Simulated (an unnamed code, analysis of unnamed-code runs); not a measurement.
# B_Si in SiO2 (P3_121), charge −1, part 2 of 2

Wanted: the geometry of B_Si at charge −1 in SiO2 (P3_121), and the states that it brings. We take a cell of 72 host atoms with 1 Si taken out and 1 B put in.

unnamed code; plane-wave PAW DFT, PBE; relaxation and single points of a defect supercell at fixed charge in a uniform background.

So far: Starting point; Relaxing the atoms, PBE.

## 3. Single point

Level of this step: plane-wave PAW DFT, PBE; single point of a charged defect supercell on the structure relaxed with PBE; PAW set soft_1 (unnamed code).

This run also reports how far each state near the gap is spread.

Contents of qm1.point/input.yaml:

```yaml
crystal:
  checkpoint: "../qm1.relax_smeared.run"
  host: checkpoint
total_charge: -1
basis:
  ecutwfc: 420
  xc_grid: 2
hamiltonian:
  xc: pbe
  pseudopotentials: { kind: paw, paw: { folder: soft_1 } }
kpoints:
  mp_grid: { grid: [1, 1, 1] }
scf:
  occupations: { method: fermi_dirac, width: 0.01 }
  max_iter: 80
output:
  forces: true
  eigenvalues: true
  charged_corrections:
    epsilon: [2.49, 2.49, 2.52]
    static_epsilon: [4.64, 4.64, 4.86]
    defect_position: [0.261765, 0.261765, 0.5]
  eigenstates: { localisation: true }
  populations: true
  band_densities: [{ bands: [v1, v1] }, { bands: [c1, c1] }]
  write_density: true
  write_potential: true
  volumetric_format: npy
  elf: true
checkpoint:
  read: "../qm1.relax_smeared.run"
  write: "../qm1.point.run"
  compress: false
  write_wavefunctions: false
  write_every: 100000
```

Command:

```
> dft run input.yaml --threads 4 --pin off --max-ram 7536MiB --backend cpu --events-out ev --progress --plain --runs-dir out
```

Numbers of over 12 decimals in the logs are rounded to 6 here.

What it wrote:

```text
[...]
crystal.checkpoint: the structure is that of <dir>, a `relax` run, at its step 7: its result, under pbe at a charge of -1 e; 72 atoms read, 0 with a starting moment; crystal.structure_sha256 for this input is
[...]
Crystal: 72 atoms, lattice volume = 962.188 Å³
Basis set: ecut = 420 eV, 18793 PW (Γ), exchange–correlation on 144×144×150 points (8 copies of the dense FFT grid, shifted against one another)
Bands: 264, of which v1, the nominal top of the filled ones, is band 192 counted from 1 (191 counted from 0)
Symmetry: 1 space group operations
[...]
k-points: 1
[...]
Stability of the state it starts from, as read at its close in the unpolarized treatment: not read negative (Ritz values of 1 − χ₀K, real part plus size of imaginary part, from 1.0 to 1.4, by its mixing steps under no symmetry)
[...]
SCF iter   1: F=—  HF=-42091.469413 eV  |F-HF|=—  |Δ(HF+E_count)|=         —  Δρ=1.83e-6  dr2=2.50e-8  ethr=2.06e-11  ⟨swp⟩=4.0  Hψ=629  notcnv=0
[...]
SCF iter   2: F=-42091.469413 eV  HF=-42091.469413 eV  |F-HF|=2.76e-9  |Δ(HF+E_count)|=  4.37e-10  Δρ=6.64e-7  dr2=3.94e-9  ethr=6.52e-12  ⟨swp⟩=9.0  Hψ=1584  notcnv=0
SCF 1 converged in 2 iterations: F = -42091.469413 eV  dr2 = 3.94e-9
[...]
SCF converged after 2 iterations
Free energy (F): -42091.469413 eV
[...]
Internal energy: -42091.469413 eV  (E = F + TS)
E sigma→0 (E₀):  -42091.469413 eV
Fermi energy:    5.141789 eV
[...]
--- Forces (eV/Å), atoms counted from 1 ---
  atom   1  Si     0.00049795     0.00096020     0.00070714
  atom   2  Si     0.00223359     0.00026046     0.00161951
  [... 1 atom left out ...]
  atom   4  O     -0.00051234     0.00017243    -0.00035562
  [... 4 atoms left out ...]
  atom   9  O      0.00027157     0.00034590    -0.00005726
  atom  10  B     -0.00037817    -0.00112227    -0.00045688
  [... 1 atom left out ...]
  atom  12  Si    -0.00089187     0.00259296    -0.00251160
  [... 1 atom left out ...]
  atom  14  O     -0.00040998     0.00070426     0.00063936
  atom  15  O     -0.00012402    -0.00075033    -0.00008675
  atom  16  O      0.00090285    -0.00110305     0.00116540
  [... 13 atoms left out ...]
  atom  30  Si     0.00022188     0.00067191     0.00107439
  [... 7 atoms left out ...]
  atom  38  Si     0.00105811     0.00048418    -0.00176505
  [... 34 atoms left out ...]
  max |Σ_I F_I| component: 9.39e-6 eV/Å
[...]
F Makov-Payne    = n/a  (the rows are of the electrons' constant alone; dft place-levels tells what screens the charge)
[...]
--- Band table (eV) ---
[...]
--- Löwdin populations: 72 sites ---
  site symbol       q [e]
     0     Si      2.2767
     1     Si      2.2995
  [... 1 atom left out ...]
     3      O      6.6272
  [... 4 atoms left out ...]
     8      O      6.6254
     9      B      2.3801
  [... 1 atom left out ...]
    11     Si      2.2995
  [... 1 atom left out ...]
    13      O      6.6254
    14      O      6.7616
    15      O      6.6272
  [... 13 atoms left out ...]
    29     Si      2.2992
  [... 7 atoms left out ...]
    37     Si      2.2992
  [... 34 atoms left out ...]
  spilling = 0.013425 (of n_electrons = 384.000000)
--- Band densities, each state counted as filled ---
  window                                       electrons  max residual (eV)  cut levels
  bands: [v1, v1]                               2.000000             2.2e-9           0
  bands: [c1, c1]                               2.000000             2.3e-5           0
```

It took 5.7 s on 4 threads of Arm Neoverse V1, shared host; peak memory 1 GiB; 20 s of CPU time.

From eigenstates.tsv, first k-point; energies on the run's zero. The participation number counts the atoms that a state is spread over, of 72; bands count from 0.

| spin | band | energy (eV) | occupation | participation | largest share on | share |
| --- | --- | --- | --- | --- | --- | --- |
| both | 186 | 1.789 | 2.00 | 31.3 | O34 | 0.05 |
| both | 187 | 1.857 | 2.00 | 22.5 | O33 | 0.09 |
| both | 188 | 2.054 | 2.00 | 10.4 | O9 | 0.17 |
| both | 189 | 2.545 | 2.00 | 5.8 | O9 | 0.26 |
| both | 190 | 2.625 | 2.00 | 6.4 | O14 | 0.22 |
| both | 191 | 2.743 | 2.00 | 5.4 | O4 | 0.28 |
| both | 192 | 7.541 | 0.00 | 67.5 | O36 | 0.02 |
| both | 193 | 9.387 | 0.00 | 51.5 | O63 | 0.04 |
| both | 194 | 9.417 | 0.00 | 59.5 | O24 | 0.03 |
| both | 195 | 9.605 | 0.00 | 51.6 | O31 | 0.04 |
| both | 196 | 9.677 | 0.00 | 64.5 | O60 | 0.03 |

Under PBE at the zone centre alone, the highest filled state is spread over 5 of 72 atoms, and the lowest empty one, 4.80 eV above it, is spread over 68 of 72 atoms.

Valence electrons by atom (Löwdin), nearest atoms first, with the excess over far atoms of the same element, which can also hold differences between inequivalent host sites (the log counts sites from 0):

| atom | distance from the centre (Å) | electrons | excess |
| --- | --- | --- | --- |
| B10 | 0.03 | 2.380 | - |
| O14 | 1.46 | 6.625 | -0.136 |
| O9 | 1.46 | 6.625 | -0.136 |
| O16 | 1.50 | 6.627 | -0.135 |
| O4 | 1.51 | 6.627 | -0.134 |
| Si30 | 2.94 | 2.299 | 0.022 |
| Si38 | 2.95 | 2.299 | 0.022 |
| Si12 | 2.96 | 2.299 | 0.022 |

Smooth density of the highest filled band in the ac plane at fractional y = 0.262, through the centre, with atoms of Si and O and B within 0.45 Å of it.

Ten steps, logarithmic in the rise over the least value, from '0' (0.00 Å⁻³) to '9' (0.46 Å⁻³), each cell a mean:
```
0000000000000000000000000000
0000000000000000000000000000
0000000000000000000000000000
0000000000000000000000000000
0000000000000000000000000000
0000000000000000000000000000
0000000000000000000000000000
0000000111000000000000000000
0000000222100000000000000000
0000000122100000000000000000
0000000010011100000000000000
0000000000354310000000000110
0000011001588520011000000331
0003775114776420121000001331
0036996314652100011210001100
0135775201332000001100000000
0013332000111000000000000000
0000000000000000000000000000
0000000000000000000000000000
0000000000000000000000000000
0000000000000000000000000000
0000000000000000000000000000
0000000000000000000000000000
0000000000000000000000000000
```
Columns run along a (10.0 Å), rows up along c (11.0 Å). Atoms in or near the plane, at fractional coordinates: Si at (0.26, 0.00), Si at (0.01, 0.34), O at (0.40, 0.44), B at (0.26, 0.50), Si at (0.00, 0.83), O at (0.41, 0.93), Si at (0.76, 0.00), Si at (0.49, 0.34), O at (0.62, 0.40), O at (0.91, 0.43), Si at (0.76, 0.50), Si at (0.50, 0.83), O at (0.92, 0.93).

Smooth density of the lowest empty band in the ac plane at fractional y = 0.262, through the centre, with atoms of Si and O and B within 0.45 Å of it.

Ten steps, logarithmic in the rise over the least value, from '0' (0.01 × 1e-2 Å⁻³) to '9' (2.66 × 1e-2 Å⁻³), each cell a mean:
```
4422234542675134322345415751
4426733543897344256435438972
5536742442574255257514415743
5432212443234455422124433344
4454334444556545544444555665
3344444444555544555555555665
2223444444444433344555555543
2223333333343333344444444443
3333322222333344444444444444
4333221112233344455544555444
3333222222222344455655555433
3332222222000234445554443112
2320002220265123212234316751
3423520211687233167424428972
4424640110353033167513315641
4421101223334344322123432234
4444323344556544433334444455
3344444444555433444444444444
2234444444444322344444444443
3334444444444333344444444443
4444444444444444444443344444
5555555555555555555544445555
5555666566544455556655555444
4444565555312344455655553223
```
Columns run along a (10.0 Å), rows up along c (11.0 Å). Atoms in or near the plane, at fractional coordinates: Si at (0.26, 0.00), Si at (0.01, 0.34), O at (0.40, 0.44), B at (0.26, 0.50), Si at (0.00, 0.83), O at (0.41, 0.93), Si at (0.76, 0.00), Si at (0.49, 0.34), O at (0.62, 0.40), O at (0.91, 0.43), Si at (0.76, 0.50), Si at (0.50, 0.83), O at (0.92, 0.93).

Valence density in the ac plane at fractional y = 0.262, through the centre, with atoms of Si and O and B within 0.45 Å of it. It is the smooth field of the valence electrons, not physical close to the nuclei.

Ten steps, logarithmic in the rise over the least value, from '0' (0.0 e/Å³) to '9' (6.1 e/Å³), each cell a mean:
```
2234554346787522345543467764
3357765346898643467654468985
3467864335787544577643357775
2355543112344323455431123443
3333221000123333332210001233
4432100000012344321000000124
4432000000001333310000000123
2221000100000122110000000012
1100012221000000000112210000
0000123332100000001233321000
0000134443221000012333332210
1011244445554210123332345542
3224565557897522345543468885
4346876457998533578754468996
4357875334676534688753346876
2345553112344323566531123444
3333321000123333333210001223
4432100000013444311000000123
3331000000012343210000000012
2211000000001222100001100001
0000011211000000000122211000
0000123332100000001233321000
0001233333211000012333332110
0012333234443210123332344432
```
Columns run along a (10.0 Å), rows up along c (11.0 Å). Atoms in or near the plane, at fractional coordinates: Si at (0.26, 0.00), Si at (0.01, 0.34), O at (0.40, 0.44), B at (0.26, 0.50), Si at (0.00, 0.83), O at (0.41, 0.93), Si at (0.76, 0.00), Si at (0.49, 0.34), O at (0.62, 0.40), O at (0.91, 0.43), Si at (0.76, 0.50), Si at (0.50, 0.83), O at (0.92, 0.93).

From the caveats of place-levels on the PBE run of this state at the zone centre alone, each cut to its opening words:

- charge −1: it parts from the run at its places by a charge that spreads by about 2.1 Å along one vector (1.9 Å or more is wide), by its potential at epsilon [2.49, 2.49, [...]
- charge −1: its only k-point is the zone centre, where a defect's energies can be off by tenths of an eV or more
- charge −1: its displacements don't fall off away from the defect: farther atoms stand 0.07 Å off the host's places

## 4. Results

| Property | Result |
| --- | --- |
| charge | −1 |
| total moment | none, the run has no spin polarisation |
| energy gained in the first finished relaxation of this state as set up | 4.26 eV, from the randomly displaced start |
| largest displacement from the ideal sites | 0.17 Å |
| neighbours of B10 | O 1.48, O 1.48, O 1.48, O 1.48, Si 2.95, Si 2.95, Si 2.96, Si 2.96 Å |
| move of B10 off its site | 0.03 Å |
| highest filled state at the first k-point | spread over 5 of 72 atoms |
| lowest empty state at the first k-point | 4.80 eV above it, spread over 68 of 72 atoms |

At charge −1 the cell relaxes by 4.26 eV from its start (a figure that depends in part on that start) in its first finished relaxation; after the last one (PBE) atoms stand up to 0.17 Å from the ideal sites; at the first k-point the highest filled state is spread over 5 of 72 atoms and the lowest empty one lies 4.80 eV above it. place-levels (PBE) holds charge −1 at 0 μB. The energy fell by 4.257 eV from the randomly displaced start; against the sites as typed, Si38 ends farthest off, by 0.17 Å, once the mean shift is taken out. Against a neutral run at the same places, place-levels reads the difference in charge as wide (2.11 Å where it is widest against the cell, wide from 1.91 Å); the carrier so read can be that of either run. What this leaves open: sampling at the zone centre alone can move energies of charged and open-shell states by tenths of an eV or more in cells of this size; PBE makes the gap too small and tends to spread out bound carriers.

[Logs are printed without paths, hosts, clocks, repeated set-up lines and the standing remarks that a program may print on its own settings, such as how far it seeks lower states.]

[Hosts, paths, dates, database ids (printed as entryN), source tags and the programs' standing remarks are cut or masked in the printed files.]

[A defect's name tells the site on which it was built; relaxed atoms can leave that site.]

[For some hosts the program warned that the k-mesh of the response run may be too coarse for force constants and the static dielectric constant; such warnings are not shown here.]
